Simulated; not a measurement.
# Preparing GaP (F-43m) as a host crystal

Aim: the runs on the perfect crystal GaP (F-43m) that a defect calculation needs first.

Calculated with an electronic-structure code; plane-wave PAW DFT, r2SCAN; relaxation of the host's cell and atoms; PAW set soft_1, in the first sound run; inputs show where later runs differ.

**1. Starting point**

Symmetry: F-43m, No. 216, cubic system. The conventional cell has a = 5.452 Å, b = 5.452 Å, c = 5.452 Å, α = 90.00°, β = 90.00°, γ = 90.00°. Nearest to Ga lie 4 P at 2.36 Å. Nearest to P lie 4 Ga at 2.36 Å. Farther neighbours are not listed.

**2. Host cell relaxation**

Cell and atoms are relaxed together, until forces and stress fall under their thresholds.

Contents of cell/input.yaml:

```yaml
crystal:
  lattice:
    - [0.0, 2.7258125, 2.7258125]
    - [2.7258125, 0.0, 2.7258125]
    - [2.7258125, 2.7258125, 0.0]
  atoms:
    - { symbol: Ga, position: [0.0, 0.0, 0.0] }
    - { symbol: P, position: [0.75, 0.75, 0.75] }
basis:
  ecutwfc: 500
  xc_grid: 2
hamiltonian:
  xc: r2scan
  pseudopotentials: { kind: paw, paw: { folder: soft_1 } }
kpoints:
  mp_grid: { grid: [9, 9, 9] }
scf:
  occupations: { method: fixed }
  max_iter: 100
relax:
  f_tol: 0.005
  max_steps: 60
  cell: {}
output:
  forces: true
  stress: true
checkpoint:
  write: "../cell.run"
  compress: false
  write_wavefunctions: false
  write_every: 100000
```

Launch:

```console
> dft run input.yaml --threads 32 --pin off --max-ram 84787MiB --backend cuda --events-out ev --progress --plain --runs-dir out --max-vram 78GiB
```

Numbers of over 12 decimals in the logs are rounded to 6 here.

What it wrote:

```text
[... repeated set-up lines and file paths are left out, and long positions are rounded to six places ...]
Engine: dft, aarch64-unknown-linux-gnu
Pseudopotentials: kind: paw
Pseudopotential: Ga, paw, valence charge 13, recommended cutoff 500 eV (meta_gga), soft_1/Ga.paw
Pseudopotential: P, paw, valence charge 5, recommended cutoff 500 eV (meta_gga), soft_1/P.paw
Functional definition: r2SCAN
  parameter k0 = 0.174
  parameter k1 = 0.065
  parameter a1 = 4.9479
  exchange = r2scan_x(k0 = k0, k1 = k1, a1 = a1)
  correlation = r2scan_c
device memory: the entry about to start is reckoned to put 1.1 GiB on a device that reports 134.0 GiB free (of which the cap on the GPU budget leaves the run 78.0 GiB)
GPU FFT provider: cuFFT
GPU libraries: cuBLAS 13.8.1, cuFFT 12.4.0, cuSOLVER 12.3.2
GPU matrix products: emulated (plane waves: as basis.precision tells), large ones in fixed point in workspaces of 1.00 GiB
Crystal: 2 atoms, lattice volume = 40.506 Å³
Basis set: ecut = 500 eV, 965 PW (Γ), exchange–correlation on 60×60×60 points (8 copies of the dense FFT grid, shifted against one another)
Bands: 13, of which v1, the nominal top of the filled ones, is band 9 counted from 1 (8 counted from 0)
Symmetry: 24 space group operations
Space group: F-43m (ITA 216), of the structure as read, at distance tolerance 3.4e-5 Å
k-points: 35 of 729 (time reversal used)
Non-local potential: Ga, projectors of the file, l = 0: 2, l = 1: 2, l = 2: 3, l = 3: 1
Non-local potential: P, projectors of the file, l = 0: 2, l = 1: 2, l = 2: 1
PAW form: soft (Blöchl's): semilocal exchange-correlation on the pseudo side does not see the compensation charge
PAW frozen core: Ga, regenerated for the run's functional (the file was generated under x = pbe(κ = 0.804, μ = 0.219515), c = pbe(β = 0.066725))
PAW frozen core: P, regenerated for the run's functional (the file was generated under x = pbe(κ = 0.804, μ = 0.219515), c = pbe(β = 0.066725))
PAW one-centre angular grid: Ga, 590 points (default); XC on 160 Gauss nodes
PAW one-centre angular grid: P, 302 points (default); XC on 160 Gauss nodes
Initial density: superposition of atomic densities (chi_scale 0.1, normalization cell, long waves kept (reshape's long-wave potential 0.00 eV rms))
Initial wavefunctions: pseudopotential atomic-orbital guess
GPU buffer pool allocated for 27000 grid points (all kernels)
GPU transforms: local potential and band sums: pruned to the plane-wave sphere, on 30×30×30
Functional: x = r2scan, c = r2scan; τ floored in thin density (d = 2e-4 eV/Å³)
SCF iter   1: F=—  HF=-4550.487017 eV  |Δ(HF+E_count)|=         —  Δρ=5.00e-2  dr2=6.68e-1  dr2_τ=1.70e-2  Hψ=2442
preconditioner: auto → none  [insulator: Δε(μ)=2.106 eV  Ē_g=16.230 eV  n_scr=14 (ndim 8)  ℏωp=24.8 eV  f_vac=0.000  ε∞_Penn≈3.3]
SCF iter   2: F=—  HF=-4550.468017 eV  |Δ(HF+E_count)|=   1.90e-2  Δρ=2.32e-2  dr2=1.07e-1  dr2_τ=8.48e-4  Hψ=844
SCF iter   3: F=—  HF=-4550.491845 eV  |Δ(HF+E_count)|=   2.38e-2  Δρ=5.32e-3  dr2=8.04e-3  dr2_τ=4.21e-4  Hψ=537
SCF iter   4: F=—  HF=-4550.491161 eV  |Δ(HF+E_count)|=   6.84e-4  Δρ=8.18e-4  dr2=1.40e-4  dr2_τ=1.82e-6  Hψ=659
SCF iter   5: F=—  HF=-4550.491098 eV  |Δ(HF+E_count)|=   6.26e-5  Δρ=1.88e-4  dr2=1.48e-5  dr2_τ=2.49e-7  Hψ=846
SCF iter   6: F=—  HF=-4550.491118 eV  |Δ(HF+E_count)|=   2.00e-5  Δρ=7.10e-5  dr2=2.52e-6  dr2_τ=1.21e-8  Hψ=763
SCF iter   7: F=-4550.491117 eV  HF=-4550.491117 eV  |Δ(HF+E_count)|=   8.38e-7  Δρ=1.23e-5  dr2=9.19e-8  dr2_τ=3.05e-10  Hψ=2129
SCF 1 converged in 7 iterations: F = -4550.491117 eV  dr2 = 9.19e-8
  greatest PAW one-centre occupation: 0.993 electrons in one spin orbital (limit 2), on the Ga atom at site 0 (counted from 0), in its partial waves of l = 2
relax step   1: F+E_penalty+E_count = -4550.49111727 eV  Δ(F+E_penalty+E_count) = +0.000e0 eV  max|allowed force component| = 1.295e-16 eV/Å  Δτ_max = 0.0000 Å  P = +0.006 GPa  Ω = 40.506 Å³  (7 SCF iters, dr2 threshold 1.00e-7 eV, accepted)
Initial density: handed on by an earlier stage of this run
Initial wavefunctions: pseudopotential atomic-orbital guess (no wavefunctions were taken with the density)
iter 1 solved again at ethr=1.41e-6 eV; its pass at ethr=3.10e-3 eV (dr2=2.55e-4 eV) is discarded
SCF iter   1: F=—  HF=-4550.491092 eV  |Δ(HF+E_count)|=         —  Δρ=1.19e-5  dr2=7.43e-8  dr2_τ=3.16e-10  Hψ=3638
eigensolver tolerance schedule: the retry pair's looser diagonalisation over-reported the residual by 3426.52 of it (diagonalisation noise at an unbounded share of the residual, at the tolerance the schedule requests for it); [...]
SCF iter   2: F=—  HF=-4550.491117 eV  |Δ(HF+E_count)|=   2.52e-5  Δρ=8.08e-6  dr2=9.52e-9  dr2_τ=3.52e-10  Hψ=1081
SCF iter   3: F=—  HF=-4550.491117 eV  |Δ(HF+E_count)|=  5.09e-11  Δρ=3.35e-6  dr2=1.77e-9  dr2_τ=4.58e-11  Hψ=649
SCF iter   4: F=—  HF=-4550.491117 eV  |Δ(HF+E_count)|=   2.26e-9  Δρ=1.16e-6  dr2=2.18e-10  dr2_τ=2.80e-12  Hψ=774
SCF iter   5: F=-4550.491117 eV  HF=-4550.491117 eV  |Δ(HF+E_count)|=  8.73e-11  Δρ=1.70e-7  dr2=4.49e-12  dr2_τ=9.94e-14  Hψ=3588
SCF 2 converged in 5 iterations: F = -4550.491117 eV  dr2 = 4.49e-12
relax step   2: F+E_penalty+E_count = -4550.49111736 eV  Δ(F+E_penalty+E_count) = -8.316e-8 eV  max|allowed force component| = 1.295e-16 eV/Å  Δτ_max = 0.0000 Å  P = +0.006 GPa  Ω = 40.506 Å³  stress off target by 6.22e-3 GPa  SCF on the basis re-selected at this cell (its energy is not comparable with the rows above)  (5 SCF iters)
basis re-selected at this cell: Δ(F+E_penalty+E_count) = -8.316e-8 eV, ΔP = +0.000 GPa vs the last step (what re-selecting the basis moved, of the pressure what is left beyond the Pulay correction that the steps carried, after the strain that the cell walked [...]
SCF converged after 5 iterations
Free energy (F): -4550.491117 eV
Harris-Foulkes:  -4550.491117 eV  (|F-HF|=1.82e-12)
Internal energy: -4550.491117 eV  (E = F + TS)
E sigma→0 (E₀):  -4550.491117 eV
Fermi energy:    6.875439 eV
--- Per-component energies (eV) ---
  E_band       = -67.879847
  E_kinetic    = 180.066707
  E_local      = -1678.140361  (includes V_loc(G=0)·N_el)
  E_nonlocal   = -59.009173
  E_hartree    = 1018.548268
  E_xc         = -125.718703
  E_vxc        = -123.117283  (∫ρ·V_xc dr)
  E_paw        = -2573.119914  (= ΣΔE_a)
  E_vpaw       = -430.670609  (= ΣTr[D̂ρ^β])
  E_aug_tail   = 0.000030  (compensation charges beyond the density's cutoff)
  E_vtau       = 5.894370  (kinetic-family band-sum trace: ∫τ·v_τ [+ j·A + Jᵃ·Aᵃ] dr)
  E_ewald      = -1312.374066
  E_core_change = -0.743908  (= ΣΔE_core)
  E_smearing   = -0.000000  (= −TS)
  E_closure    = -0.000000  (closes the sum)
  Σ components = -4550.491117   (vs F -4550.491117, Δ=0.00e0)
--- Forces (eV/Å), atoms counted from 1 ---
  atom   1  Ga     0.00000000    -0.00000000    -0.00000000
  atom   2  P      0.00000000     0.00000000     0.00000000
  max |Σ_I F_I| component: 3.33e-16 eV/Å
--- Stress (GPa, compression-positive) ---
        0.006220       0.000000      -0.000000
        0.000000       0.006220       0.000000
       -0.000000       0.000000       0.006220
  P = ⅓ Tr σ = 0.0062 GPa (0.062 kbar)
--- Band table (eV; the first three rows and the last of 35) ---
  k-point 0: bands = ["-8.0976", "-8.0976", "-8.0976", "-7.9858", [... 5 left out ...] "9.2367", "11.0498", "11.0498", "11.0498"]
  k-point 1: bands = ["-8.1109", "-8.0936", "-8.0936", "-7.9859", [... 5 left out ...] "9.7575", "11.3487", "11.3487", "11.5605"]
  [... further k-points left out ...]
--- Relaxed structure (1 steps of the walk, 1 accepted, 1 SCFs on fresh bases) ---
  F+E_penalty+E_count = -4550.49111736 eV   max|allowed force component| = 1.295e-16 eV/Å   (the final SCF, on the basis selected at the relaxed cell)
  cell:  # Å, volume = 40.5059 Å³
    - [0.0, 2.7258125, 2.7258125]
    - [2.7258125, 0.0, 2.7258125]
    - [2.7258125, 2.7258125, 0.0]
  atoms:
    - { symbol: Ga, position: [0.0, 0.0, 0.0] }
    - { symbol: P, position: [0.75, 0.75, 0.75] }
```

It took 1.4 s on 1 × NVIDIA GB200 with 32 threads of Arm Neoverse V2, shared host; peak memory 1.1 GiB.

Little changed from the start: no atom moved by 0.005 Å and no cell edge by 0.1 %.

Numbers from this step:

| Property | Result |
| --- | --- |
| pressure | 0.006220 GPa |

**3. Dielectric tensors of the host**

The response to a uniform electric field gives the electronic dielectric tensor.

This step: plane-wave PAW DFPT, PBEsol; dielectric tensors, Born charges and zone-centre modes of the host; PAW set soft_1.

Contents of eps/input.yaml:

```yaml
crystal:
  lattice:
    - [0.0, 2.7258125, 2.7258125]
    - [2.7258125, 0.0, 2.7258125]
    - [2.7258125, 2.7258125, 0.0]
  atoms:
    - { symbol: Ga, position: [0.0, 0.0, 0.0] }
    - { symbol: P, position: [0.75, 0.75, 0.75] }
basis:
  ecutwfc: 420
hamiltonian:
  xc: pbesol
  pseudopotentials: { kind: paw, paw: { folder: soft_1 }, xc_functional: pbe }
kpoints:
  mp_grid: { grid: [8, 8, 8] }
scf:
  occupations: { method: fixed }
  max_iter: 100
phonons:
  method: dfpt
  dielectric: true
  rigid_motions: translations
```

What it wrote:

```text
[...]
GPU FFT provider: cuFFT
GPU libraries: cuBLAS 13.8.1, cuFFT 12.4.0, cuSOLVER 12.3.2
[...]
Crystal: 2 atoms, lattice volume = 40.506 Å³
Basis set: ecut = 420 eV, 749 PW (Γ), exchange–correlation on 54×54×54 points (8 copies of the dense FFT grid, shifted against one another)
Bands: 13, of which v1, the nominal top of the filled ones, is band 9 counted from 1 (8 counted from 0)
Symmetry: 24 space group operations
k-points: 95 of 512 (irreducible under 4 space group operations, time reversal used)
[...]
GPU buffer pool allocated for 19683 grid points (all kernels)
[...]
SCF iter   1: F=—  HF=-4484.212438 eV  |Δ(HF+E_count)|=         —  Δρ=4.46e-2  dr2=6.19e-1  Hψ=6684
[...]
SCF iter   8: F=-4484.058270 eV  HF=-4484.058270 eV  |Δ(HF+E_count)|=   2.79e-9  Δρ=2.56e-7  dr2=1.70e-11  Hψ=11144
SCF 1 converged in 8 iterations: F = -4484.058270 eV  dr2 = 1.70e-11
[...]
the response reads at least the filled bands of the reference SCF and the lowest empty band at each k-point, and that SCF's band table does not vouch for those bands. The notice of the band table in this run's record says why
DFPT response loops at Γ: preconditioner auto → none (the input reference at scf.mixing.eps_inf says where Resta's filter doesn't serve); β = 0.50; Broyden in place of MSR1
── the response to a field inside a basis, on 10×10×10 k-points: an SCF that follows is theirs, and a resumed run solves both again ──
Bands: 10, of which v1, the nominal top of the filled ones, is band 9 counted from 1 (8 counted from 0)
k-points: 110
[...]
Eigensolver: Dense (110 Hₖ)
SCF iter   1: F=—  HF=-4484.060196 eV  |Δ(HF+E_count)|=         —  Δρ=1.60e-4  dr2=9.31e-6
[...]
SCF iter   4: F=-4484.060193 eV  HF=-4484.060193 eV  |Δ(HF+E_count)|=   6.38e-8  Δρ=7.84e-6  dr2=2.19e-8
SCF 1 converged in 4 iterations: F = -4484.060193 eV  dr2 = 2.19e-8
[...]
WARN: field response: ε∞ stands inside a basis, on 10×10×10 points; [...]
SCF converged after 8 iterations
Free energy (F): -4484.058270 eV
[...]
Internal energy: -4484.058270 eV  (E = F + TS)
E sigma→0 (E₀):  -4484.058270 eV
Fermi energy:    6.973867 eV
[...]
--- Band table (eV; the first three rows and the last of 95) ---
[...]
[... further k-points left out ...]
--- Phonons (Γ-DFPT): 2 representative perturbations + reference, on 95 of 512 k-points (Σ response iterations 12) ---
  k mesh reduced under 4 symmetry operations, with k and −k counted as one. Each operation leaves every solved perturbation unchanged. A smaller set is not considered because the run solves the response to a homogeneous field
  ASR residual: 2.452e-4 → 0.000e0 eV/Å²; symmetrization residual: 9.352e-7 eV/Å²
  ASR residual per site (eV/Å²): 2.45e-4 9.22e-5
  Γ frequencies (cm⁻¹): 0.00 0.00 0.00 354.06 354.06 354.06
  ε∞ (high-frequency dielectric tensor):
       10.681431     0.000000    -0.000000
        0.000000    10.681431     0.000000
       -0.000000     0.000000    10.681431
  ε⁰ (static dielectric tensor: ions relaxed, cell fixed):
       12.715333     0.000000     0.000000
        0.000000    12.715333     0.000000
        0.000000     0.000000    12.715333
  ε⁰ − ε∞ (ionic part):
        2.033902    -0.000000     0.000000
       -0.000000     2.033902    -0.000000
        0.000000    -0.000000     2.033902
  softest optical mode at Γ: 354.06 cm⁻¹; the repairs (sum rule, projections) moved no ω² at Γ by more than (1.00 cm⁻¹)²
  Born effective charges Z* (e; rows j = field, columns β = displacement):
    site 0:
         2.12159   -0.00000    0.00000
         0.00000    2.12159    0.00000
         0.00000    0.00000    2.12159
    site 1:
        -2.12159    0.00000   -0.00000
        -0.00000   -2.12159   -0.00000
        -0.00000   -0.00000   -2.12159
  Z* charge neutrality: 1.565e-4 e pre-enforcement
  solved inside a basis spanned on kpoints, on 10×10×10 k-points transformed towards the longest dipole: ε∞ is read to err by 2.9e-2, Z* by 1.4e-2 e (field_mesh: kpoints solves on kpoints); Z* is corrected for what the basis lacks
  optical modes at Γ without the LO–TO term, one row a degenerate level:
      ω (cm⁻¹)  modes    IR ((D/Å)²/amu)
        354.06      3            14.5262
  optical modes at Γ + LO–TO along q̂ = [1.0000, 0.0000, 0.0000]:
      ω (cm⁻¹)  modes    IR ((D/Å)²/amu)
        354.06      2             9.6842
        386.30      1             4.8421
  optical modes at Γ + LO–TO along q̂ = [0.0000, 1.0000, 0.0000]:
      ω (cm⁻¹)  modes    IR ((D/Å)²/amu)
        354.06      2             9.6842
        386.30      1             4.8421
  optical modes at Γ + LO–TO along q̂ = [0.0000, 0.0000, 1.0000]:
      ω (cm⁻¹)  modes    IR ((D/Å)²/amu)
        354.06      2             9.6842
        386.30      1             4.8421
```

Run time: 6.2 s. Hardware: 1 × NVIDIA GB200 with 32 threads; peak memory 1.4 GiB.

Electronic dielectric tensor:

```
10.68  0.00  0.00
 0.00 10.68  0.00
 0.00  0.00 10.68
```

Static dielectric tensor:

```
12.72  0.00  0.00
 0.00 12.72  0.00
 0.00  0.00 12.72
```

The electronic dielectric tensor is isotropic, 10.68. The static dielectric tensor is isotropic, 12.72.

**4. Host on a dense mesh**

This step: plane-wave PAW DFT, r2SCAN; single point of the defect-free host, a test of the k-point sampling; PAW set soft_1.

Contents of dense/input.yaml:

```yaml
crystal:
  lattice:
    - [0.0, 2.7258125, 2.7258125]
    - [2.7258125, 0.0, 2.7258125]
    - [2.7258125, 2.7258125, 0.0]
  atoms:
    - { symbol: Ga, position: [0.0, 0.0, 0.0] }
    - { symbol: P, position: [0.75, 0.75, 0.75] }
basis:
  ecutwfc: 500
  xc_grid: 2
hamiltonian:
  xc: r2scan
  pseudopotentials: { kind: paw, paw: { folder: soft_1 } }
kpoints:
  mp_grid: { grid: [9, 9, 9] }
scf:
  occupations: { method: fermi_dirac, width: 0.01 }
  max_iter: 100
  lower_state_search: "off"
checkpoint:
  write: "../dense.run"
  compress: false
  write_wavefunctions: false
  write_every: 100000
```

What it wrote:

```text
[...]
GPU FFT provider: cuFFT
GPU libraries: cuBLAS 13.8.1, cuFFT 12.4.0, cuSOLVER 12.3.2
[...]
Crystal: 2 atoms, lattice volume = 40.506 Å³
Basis set: ecut = 500 eV, 965 PW (Γ), exchange–correlation on 60×60×60 points (8 copies of the dense FFT grid, shifted against one another)
Bands: 13, of which v1, the nominal top of the filled ones, is band 9 counted from 1 (8 counted from 0)
Symmetry: 24 space group operations
[...]
k-points: 35 of 729 (time reversal used)
[...]
GPU buffer pool allocated for 27000 grid points (all kernels)
[...]
SCF iter   1: F=-4550.404312 eV  HF=-4550.486929 eV  |Δ(HF+E_count)|=         —  Δρ=5.00e-2  dr2=6.68e-1  dr2_τ=1.70e-2  Hψ=3359
[...]
SCF iter   8: F=-4550.491117 eV  HF=-4550.491117 eV  |Δ(HF+E_count)|=   4.21e-8  Δρ=1.35e-6  dr2=1.19e-9  dr2_τ=5.69e-12  Hψ=1060
SCF 1 converged in 8 iterations: F = -4550.491117 eV  dr2 = 1.19e-9
[...]
SCF converged after 8 iterations
Free energy (F): -4550.491117 eV
[...]
Internal energy: -4550.491117 eV  (E = F + TS)
E sigma→0 (E₀):  -4550.491117 eV
Fermi energy:    7.798732 eV
[...]
```

It took 1.7 s on 1 × NVIDIA GB200 with 32 threads; peak memory 1 GiB; 2.4 s of CPU time.

[end of part 1 of 2]

[Logs are printed without paths, hosts, clocks, repeated set-up lines and the standing remarks that a program may print on its own settings, such as how far it seeks lower states.]

[Hosts, paths, dates, database ids (printed as entryN), source tags and the programs' standing remarks are cut or masked in the printed files.]

[Runs of the host that timed out are not shown.]

[For some hosts the program warned that the k-mesh of the response run may be too coarse for force constants and the static dielectric constant; such warnings are not always shown.]
